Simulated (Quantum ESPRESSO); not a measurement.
# SiC (Moissanite 3C): phonons by level of theory, part 2 of 4

Aim: how far do the phonons of SiC (Moissanite 3C) hang on the functional and the potentials?

Quantum ESPRESSO 7.5; DFT LDA, scalar-relativistic, plane waves, PseudoDojo norm-conserving pseudopotentials.

So far. Step 2 (A probe with smearing): A gap of 1.3 eV opens on this mesh, so the crystal is taken as an insulator; the start stands at -5.0 GPa. Step 4 (Self-consistent run for the response): The cell stands at -0.069 GPa, close enough for phonons.

## Step 5: Linear response at Γ

At q = 0 one unit cell holds all displacements; symmetry groups them into irreducible representations that are solved one by one. The response to a field gives ε∞ and the Born charges, which polar modes need.

Contents of ph.in:

```
phonons
&inputph
   prefix = 'x'
   outdir = './tmp'
   fildyn = 'g.dyn'
   tr2_ph = 1.0d-18
   epsil = .true.
/
0.000000000000 0.000000000000 0.000000000000
```

On the command line:

```
$ OMP_NUM_THREADS=1 mpirun -n 4 ph.x -nk 4 -in ph.in > ph.out
```

What it wrote:

```text
[banners, grids, parts of the stress and lines that vanish by symmetry left out]
[banner, memory and clock lines left out]
Program PHONON v.7.5

     ./tmp/x.save/

     IMPORTANT: XC functional enforced from input :
     Exchange-correlation= PW
                           (   1   4   0   0   0   0   0)
     Any further DFT definition will be discarded
     Please, verify this is what you really want

     G-vector sticks info

     Reading collected, re-writing distributed wavefunctions in ./tmp/

     Number and degeneracy of irreps per q-point
       N         xq(1)         xq(2)         xq(3)   N irreps
       1   0.000000000   0.000000000   0.000000000       2
        3   3

     Calculation of q =    0.0000000   0.0000000   0.0000000

     phonons

     bravais-lattice index     =            0
     lattice parameter (alat)  =       5.7800  a.u.
     unit-cell volume          =     136.5437 (a.u.)^3
     number of atoms/cell      =            2
     number of atomic types    =            2
     kinetic-energy cut-off    =      82.0000  Ry
     charge density cut-off    =     328.0000  Ry
     convergence threshold     =      1.0E-18
     beta                      =       0.7000
     number of iterations used =            4
     Exchange-correlation= PW
                           (   1   4   0   0   0   0   0)

     celldm(1)=    5.78001  celldm(2)=    0.00000  celldm(3)=    0.00000
     celldm(4)=    0.00000  celldm(5)=    0.00000  celldm(6)=    0.00000

     crystal axes: (cart. coord. in units of alat)
               a(1) = (  0.0000  0.7071  0.7071 )
               a(2) = (  0.7071  0.0000  0.7071 )
               a(3) = (  0.7071  0.7071  0.0000 )

     reciprocal axes: (cart. coord. in units 2 pi/alat)
               b(1) = ( -0.7071  0.7071  0.7071 )
               b(2) = (  0.7071 -0.7071  0.7071 )
               b(3) = (  0.7071  0.7071 -0.7071 )

     Atoms inside the unit cell:

     Cartesian axes

     site n.  atom      mass           positions (alat units)
        1  Si     28.0850   tau(    1) = (    0.00000    0.00000    0.00000  )
        2  C      12.0110   tau(    2) = (    0.35355    0.35355    0.35355  )

     Computing dynamical matrix for
                    q = (   0.0000000   0.0000000   0.0000000 )

     25 Sym.Ops. (with q -> -q+G )

     G cutoff =  277.5696  (  13731 G-vectors)     FFT grid: ( 36, 36, 36)
     number of k points=    47
                       cart. coord. in units 2pi/alat
        k(    1) = (   0.0000000   0.0000000   0.0000000), wk =   0.0020000
        k(    2) = (   0.0707107   0.0707107  -0.0707107), wk =   0.0160000
        k(    3) = (   0.1414214   0.1414214  -0.1414214), wk =   0.0160000
        [... further k-points left out ...]

     PseudoPot. # 1 for Si read from file:
     ./pseudo/Si.upf
     Pseudo is Norm-conserving + core correction, Zval =  4.0
     Using radial grid of 1510 points,  6 beta functions with:
                l(1) =   0
                l(2) =   0
                l(3) =   1
                l(4) =   1
                l(5) =   2
                l(6) =   2

     PseudoPot. # 2 for C  read from file:
     ./pseudo/C.upf
     Pseudo is Norm-conserving + core correction, Zval =  4.0
     Using radial grid of 1234 points,  4 beta functions with:
                l(1) =   0
                l(2) =   0
                l(3) =   1
                l(4) =   1

     Mode symmetry, T_d (-43m)  point group:

     Electric field:
     Dielectric constant
     Born effective charges as d Force / d E

     Atomic displacements:
     There are    2 irreducible representations

     Representation     1      3 modes -  To be done

     Representation     2      3 modes -  To be done

     Alpha used in Ewald sum =   2.8000

     Electric Fields Calculation

      iter #   1   av.it.:   6.9
      thresh= 1.000E-02 alpha_mix =  0.700 |ddv_scf|^2 =  7.694E-08

      iter #   2   av.it.:  11.5
      thresh= 2.774E-05 alpha_mix =  0.700 |ddv_scf|^2 =  7.611E-10

      iter #   3   av.it.:  11.7
      thresh= 2.759E-06 alpha_mix =  0.700 |ddv_scf|^2 =  4.053E-11

      iter #   4   av.it.:  11.9
      thresh= 6.366E-07 alpha_mix =  0.700 |ddv_scf|^2 =  2.784E-13

      iter #   5   av.it.:  11.2
      thresh= 5.276E-08 alpha_mix =  0.700 |ddv_scf|^2 =  3.812E-15

      iter #   6   av.it.:  11.0
      thresh= 6.174E-09 alpha_mix =  0.700 |ddv_scf|^2 =  5.978E-17

      iter #   7   av.it.:  11.7
      thresh= 7.732E-10 alpha_mix =  0.700 |ddv_scf|^2 =  1.758E-20

     End of electric fields calculation

          Dielectric constant in cartesian axis

          (       6.907789772      -0.000000000      -0.000000000 )
          (      -0.000000000       6.907789772       0.000000000 )
          (      -0.000000000      -0.000000000       6.907789772 )

          Effective charges (d Force / dE) in cartesian axis without acoustic sum rule applied (asr)

           atom    1  Si    Mean Z*:        2.72025
      Ex  (        2.72025        0.00000        0.00000 )
      Ey  (        0.00000        2.72025        0.00000 )
      Ez  (        0.00000        0.00000        2.72025 )
           atom    2  C     Mean Z*:       -2.72762
      Ex  (       -2.72762       -0.00000        0.00000 )
      Ey  (       -0.00000       -2.72762        0.00000 )
      Ez  (        0.00000        0.00000       -2.72762 )

          Effective charges Sum: Mean:       -0.00737
             -0.00737       -0.00000        0.00000
             -0.00000       -0.00737        0.00000
              0.00000        0.00000       -0.00737

          Effective charges (d Force / dE) in cartesian axis with asr applied:
           atom    1  Si    Mean Z*:        2.72393
      E*x (        2.72393        0.00000        0.00000 )
      E*y (        0.00000        2.72393       -0.00000 )
      E*z (        0.00000       -0.00000        2.72393 )
           atom    2  C     Mean Z*:       -2.72393
      E*x (       -2.72393       -0.00000       -0.00000 )
      E*y (       -0.00000       -2.72393        0.00000 )
      E*z (       -0.00000        0.00000       -2.72393 )

     Representation #   1 modes #   1   2   3

     Self-consistent Calculation

      iter #   1   av.it.:   7.4
      thresh= 1.000E-02 alpha_mix =  0.700 |ddv_scf|^2 =  2.144E-07

      iter #   2   av.it.:  11.9
      thresh= 4.630E-05 alpha_mix =  0.700 |ddv_scf|^2 =  2.192E-09

      iter #   3   av.it.:  12.0
      thresh= 4.682E-06 alpha_mix =  0.700 |ddv_scf|^2 =  4.774E-11

      iter #   4   av.it.:  12.0
      thresh= 6.910E-07 alpha_mix =  0.700 |ddv_scf|^2 =  2.490E-13

      iter #   5   av.it.:  11.7
      thresh= 4.990E-08 alpha_mix =  0.700 |ddv_scf|^2 =  4.957E-15

      iter #   6   av.it.:  11.8
      thresh= 7.041E-09 alpha_mix =  0.700 |ddv_scf|^2 =  2.640E-17

      iter #   7   av.it.:  11.7
      thresh= 5.138E-10 alpha_mix =  0.700 |ddv_scf|^2 =  2.018E-19

     End of self-consistent calculation

     Convergence has been achieved

     Representation #   2 modes #   4   5   6

     Self-consistent Calculation

      iter #   1   av.it.:   5.9
      thresh= 1.000E-02 alpha_mix =  0.700 |ddv_scf|^2 =  6.229E-09

      iter #   2   av.it.:  11.8
      thresh= 7.893E-06 alpha_mix =  0.700 |ddv_scf|^2 =  2.874E-10

      iter #   3   av.it.:  11.6
      thresh= 1.695E-06 alpha_mix =  0.700 |ddv_scf|^2 =  1.031E-11

      iter #   4   av.it.:  11.9
      thresh= 3.211E-07 alpha_mix =  0.700 |ddv_scf|^2 =  6.700E-14

      iter #   5   av.it.:  11.9
      thresh= 2.588E-08 alpha_mix =  0.700 |ddv_scf|^2 =  1.742E-15

      iter #   6   av.it.:  12.2
      thresh= 4.173E-09 alpha_mix =  0.700 |ddv_scf|^2 =  5.137E-18

      iter #   7   av.it.:  11.7
      thresh= 2.267E-10 alpha_mix =  0.700 |ddv_scf|^2 =  1.603E-19

     End of self-consistent calculation

     Convergence has been achieved

     Number of q in the star =    1
     List of q in the star:
          1   0.000000000   0.000000000   0.000000000

          Dielectric constant in cartesian axis

          (       6.907789772      -0.000000000      -0.000000000 )
          (      -0.000000000       6.907789772       0.000000000 )
          (      -0.000000000      -0.000000000       6.907789772 )

          Effective charges (d Force / dE) in cartesian axis without acoustic sum rule applied (asr)

           atom    1  Si    Mean Z*:        2.72025
      Ex  (        2.72025        0.00000        0.00000 )
      Ey  (        0.00000        2.72025        0.00000 )
      Ez  (        0.00000        0.00000        2.72025 )
           atom    2  C     Mean Z*:       -2.72762
      Ex  (       -2.72762       -0.00000        0.00000 )
      Ey  (       -0.00000       -2.72762        0.00000 )
      Ez  (        0.00000        0.00000       -2.72762 )

          Effective charges Sum: Mean:       -0.00737
             -0.00737       -0.00000        0.00000
             -0.00000       -0.00737        0.00000
              0.00000        0.00000       -0.00737

          Effective charges (d Force / dE) in cartesian axis with asr applied:
           atom    1  Si    Mean Z*:        2.72393
      E*x (        2.72393        0.00000        0.00000 )
      E*y (        0.00000        2.72393       -0.00000 )
      E*z (        0.00000       -0.00000        2.72393 )
           atom    2  C     Mean Z*:       -2.72393
      E*x (       -2.72393       -0.00000       -0.00000 )
      E*y (       -0.00000       -2.72393        0.00000 )
      E*z (       -0.00000        0.00000       -2.72393 )

     Diagonalizing the dynamical matrix

     q = (    0.000000000   0.000000000   0.000000000 )

 **************************************************************************
     freq (    1) =       0.020763 [THz] =       0.692566 [cm-1]
     freq (    2) =       0.020763 [THz] =       0.692566 [cm-1]
     freq (    3) =       0.020763 [THz] =       0.692566 [cm-1]
     freq (    4) =      23.927062 [THz] =     798.120875 [cm-1]
     freq (    5) =      23.927062 [THz] =     798.120875 [cm-1]
     freq (    6) =      23.927062 [THz] =     798.120875 [cm-1]
 **************************************************************************

     Mode symmetry, T_d (-43m)  point group:

     freq (   1-   3) =          0.7  [cm-1]   --> T_2  G_15 P_4   I+R
     freq (   4-   6) =        798.1  [cm-1]   --> T_2  G_15 P_4   I+R
```

Elapsed: 58 s, on 4 MPI ranks of Intel Xeon at 2.70GHz, shared host; 3.9 min of CPU time.

Numbers from this step:

- miss of the charge sum rule: 0.007370 e
- largest acoustic frequency at the zone centre before the sum rule: 0.69 cm⁻¹
- highest optical zone-centre mode (no LO-TO term): 798.1 cm⁻¹
- lowest optical zone-centre mode: 798.1 cm⁻¹
- mean high-frequency dielectric constant: 6.908
- largest Born charge in size (third of the trace): 2.728 e

Born charge (rows field, columns displacement), before the sum rule (e), principal values of the symmetric part by kind of site:

| atom | atoms with these values | low | middle | high | mean |
| --- | --- | --- | --- | --- | --- |
| Si1 | 1 | 2.72 | 2.72 | 2.72 | 2.72 |
| C2 | 1 | -2.73 | -2.73 | -2.73 | -2.73 |

In full for C2:

```
-2.73  0.00  0.00
 0.00 -2.73  0.00
 0.00  0.00 -2.73
```

High-frequency dielectric tensor:

```
6.91 0.00 0.00
0.00 6.91 0.00
0.00 0.00 6.91
```

The acoustic modes at Γ come out as far as 0.7 cm⁻¹ from zero, where they should vanish, a small numerical error; the Born charges miss their sum rule by 0.0074 e, which is good.

## Step 6: Modes with the sum rule

A rigid shift of the crystal must cost nothing, but grids and finite bases break this; the acoustic sum rule is imposed before the matrix is diagonalised again. With Born charges the intensities follow, and the static dielectric tensor.

Contents of dynmat.in:

```
&input
   fildyn = 'g.dyn'
   asr = 'simple'
   fileig = 'dynmat.eig'
   lperm = .true.
/
```

On the command line:

```
$ dynmat.x -in dynmat.in > dynmat.out
```

What it wrote:

```text
[banner, memory and clock lines left out]
Program DYNMAT v.7.5

     Reading Dynamical Matrix from file g.dyn
     ...Force constants read
     ...epsilon and Z* read
     A direction for q was not specified:TO-LO splitting will be absent

     Polarizability (A^3 units)
     multiply by 0.336784 for Clausius-Mossotti correction
         9.512402   -0.000000   -0.000000
        -0.000000    9.512402   -0.000000
        -0.000000    0.000000    9.512402

     IR activities are in (D/A)^2/amu units

# mode   [cm-1]    [THz]      IR
    1     -0.00   -0.0000    0.0000
    2      0.00    0.0000    0.0000
    3      0.00    0.0000    0.0000
    4    798.12   23.9270   20.3474
    5    798.12   23.9270   20.3474
    6    798.12   23.9270   20.3474

Electronic dielectric permittivity tensor (relative, adimensional)
         6.907790   -0.000000   -0.000000
        -0.000000    6.907790   -0.000000
        -0.000000    0.000000    6.907790

 ... with zone-center polar mode contributions
        10.274851    0.000000    0.000000
         0.000000   10.274851    0.000000
         0.000000    0.000000   10.274851
```

Wall time 0.73 s (1 thread).

Read from the output:

* mean static dielectric constant: 10.27

Unit eigenvectors of the mass-weighted matrix after the sum rule; no LO-TO term. The modes at Γ (shares of kinetic energy by element, %):

```csv
mode,frequency (cm⁻¹),symmetry,Si %,C %
1,0.0,acoustic,70,30
2,0.0,acoustic,70,30
3,0.0,acoustic,70,30
4,798.1,T2,30,70
5,798.1,T2,30,70
6,798.1,T2,30,70
```

Displacements in mode 6 (798.1 cm⁻¹), the largest set to 1:
```
Si1  0.00  0.00 -0.43
C2   0.00  0.00  1.00
```

Degenerate modes summed, no LO-TO term. Infrared lines, with heights relative to the strongest:

```
position (cm⁻¹)  lines merged  label  IR intensity, relative
            798             3     T2                     100
```

Static dielectric tensor (ions relaxed, fixed cell):

```
10.27  0.00  0.00
 0.00 10.27  0.00
 0.00  0.00 10.27
```

The rule moves no optical mode by more than 0.1 cm⁻¹.

## Step 7: Modes along a direction of q (1 0 0)

A longitudinal polar mode sets up a macroscopic field that stiffens it; the term hangs on the direction from which q goes to zero.

Contents of dynmat.in:

```
&input
   fildyn = 'g.dyn'
   asr = 'simple'
   fileig = 'dynmat.eig'
   q(1) = 1.0
   q(2) = 0.0
   q(3) = 0.0
/
```

On the command line:

```
$ dynmat.x -in dynmat.in > dynmat.out
```

What it wrote:

```text
[banner, memory and clock lines left out]
Program DYNMAT v.7.5

     Reading Dynamical Matrix from file g.dyn
     ...Force constants read
     ...epsilon and Z* read

     Polarizability (A^3 units)
     multiply by 0.336784 for Clausius-Mossotti correction
         9.512402   -0.000000   -0.000000
        -0.000000    9.512402   -0.000000
        -0.000000    0.000000    9.512402

     IR activities are in (D/A)^2/amu units

# mode   [cm-1]    [THz]      IR
    1     -0.00   -0.0000    0.0000
    2      0.00    0.0000    0.0000
    3      0.00    0.0000    0.0000
    4    798.12   23.9270   20.3474
    5    798.12   23.9270   20.3474
    6    973.39   29.1815   20.3474
```

It took 0.72 s on 1 thread.

Read from the output:

```
highest mode moved by the LO-TO term : 973.4 cm⁻¹
```

Zone-centre frequencies as printed; negative means imaginary. Modes:

```
mode  frequency (cm⁻¹)
   1                 0
   2                 0
   3                 0
   4             798.1
   5             798.1
   6             973.4
```

The field moves one mode, from 798 to 973 cm⁻¹; the others stay.

## Step 8: Relaxing the cell and atoms, PBE, PseudoDojo NC

Each level has its own equilibrium cell, and frequencies belong to that cell.

The potential files change with the level, under the same file names as before.

This step: DFT PBE, scalar-relativistic, plane waves, PseudoDojo norm-conserving pseudopotentials (Quantum ESPRESSO 7.5).

Contents of relax.in:

```
&control
   calculation = 'vc-relax'
   prefix = 'x'
   outdir = './tmp'
   pseudo_dir = './pseudo'
   tprnfor = .true.
   tstress = .true.
   forc_conv_thr = 2.0d-05
   etot_conv_thr = 1.0d-07
   nstep = 40
/
&system
   ibrav = 0
   nat = 2
   ntyp = 2
   ecutwfc = 98
   occupations = 'fixed'
   nbnd = 6
/
&electrons
   conv_thr = 1.0d-11
   mixing_beta = 0.7
   electron_maxstep = 100
/
&ions
/
&cell
   press_conv_thr = 0.2
/
ATOMIC_SPECIES
 Si     28.0850  Si.upf
 C      12.0110  C.upf
CELL_PARAMETERS angstrom
     0.000000000    2.162793319    2.162793319
     2.162793319    0.000000000    2.162793319
     2.162793319    2.162793319    0.000000000
ATOMIC_POSITIONS crystal
 Si     0.000000000   0.000000000   0.000000000
 C      0.250000000   0.250000000   0.250000000
K_POINTS automatic
 10 10 10 0 0 0
```

On the command line:

```
$ OMP_NUM_THREADS=1 mpirun -n 4 pw.x -nk 4 -in relax.in > relax.out
```

What it wrote:

```text
[banners, grids, parts of the stress and lines that vanish by symmetry left out]
[banner, memory and clock lines left out]
Program PWSCF v.7.5

[...]
kinetic-energy cutoff     =      98.0000  Ry
     charge density cutoff     =     392.0000  Ry
     scf convergence threshold =      1.0E-11
[...]
energy convergence thresh.=      1.0E-07
     force convergence thresh. =      2.0E-05
     press convergence thresh. =      2.0E-01
     Exchange-correlation= PBE
                           (   1   4   3   4   0   0   0)
[...]
24 Sym. Ops. (no inversion) found
[...]
number of k points=    47
[...]
End of self-consistent calculation
[...]
highest occupied, lowest unoccupied level (ev):     9.7785   11.1207
!    total energy              =     -20.53888800 Ry
[...]
convergence has been achieved in  12 iterations
[...]
charge density cutoff     =     392.0000  Ry
     scf convergence threshold =      1.0E-13
[...]
press convergence thresh. =      2.0E-01
     Exchange-correlation= PBE
                           (   1   4   3   4   0   0   0)
[...]
24 Sym. Ops. (no inversion) found
[...]
number of k points=    47
[...]
c_bands:  1 eigenvalues not converged
     c_bands:  1 eigenvalues not converged
[...]
End of self-consistent calculation
[...]
highest occupied, lowest unoccupied level (ev):     9.3063   10.6823
!    total energy              =     -20.54035317 Ry
[...]
convergence has been achieved in  16 iterations
[...]
atom    1 type  1   force =     0.00000000    0.00000000    0.00000000
     atom    2 type  2   force =    -0.00000000   -0.00000000   -0.00000000
     Total force =     0.000000     Total SCF correction =     0.000000
[...]
total   stress  (Ry/bohr**3)                   (kbar)     P=       -0.00
[...]
XML data file, charge density, pseudopotentials, collected wavefunctions
```

Elapsed: 26 s, on 4 MPI ranks; 1.7 min of CPU time.

Step by step:

```
step  energy less that of the first step (eV)  largest force (eV/Å)  pressure (GPa)  volume (Å³)
   1                                   0.0000                0.0000            8.53        20.23
   2                                  -0.0195                0.0000           -1.20        21.13
   3                                  -0.0199                0.0000           -0.06        21.01
   4                                  -0.0199                0.0000            0.00        21.01
   5                                  -0.0199                0.0000            0.00        21.01
```

```csv
"conventional cell, symmetrised",before,after,change
a (Å),4.326,4.380,+1.3 %
b (Å),4.326,4.380,+1.3 %
c (Å),4.326,4.380,+1.3 %
volume (Å³/atom),10.12,10.50,+3.8 %
```

The relaxed structure:

```
CELL_PARAMETERS angstrom
0.00000 2.18996 2.18996
2.18996 0.00000 2.18996
2.18996 2.18996 0.00000
ATOMIC_POSITIONS crystal
Si 0.00000 0.00000 0.00000
C 0.25000 0.25000 0.25000
```

This step gave:

* volume per atom: 10.50 Å³
* pressure: 0 GPa
* gap on the k-mesh: 1.376 eV

The volume changes by +3.8 % from the cell with which this run began.

(Part 2 of 4 ends here.)

[Host names and launcher messages were left out of these logs when they were recorded.]

[Logs are printed without paths, hosts, clocks, repeated set-up lines and the standing remarks that a program may print on its own settings, such as how far it seeks lower states.]

[Hosts, paths, dates, database ids (printed as entryN), source tags and the programs' standing remarks are cut or masked in the printed files.]
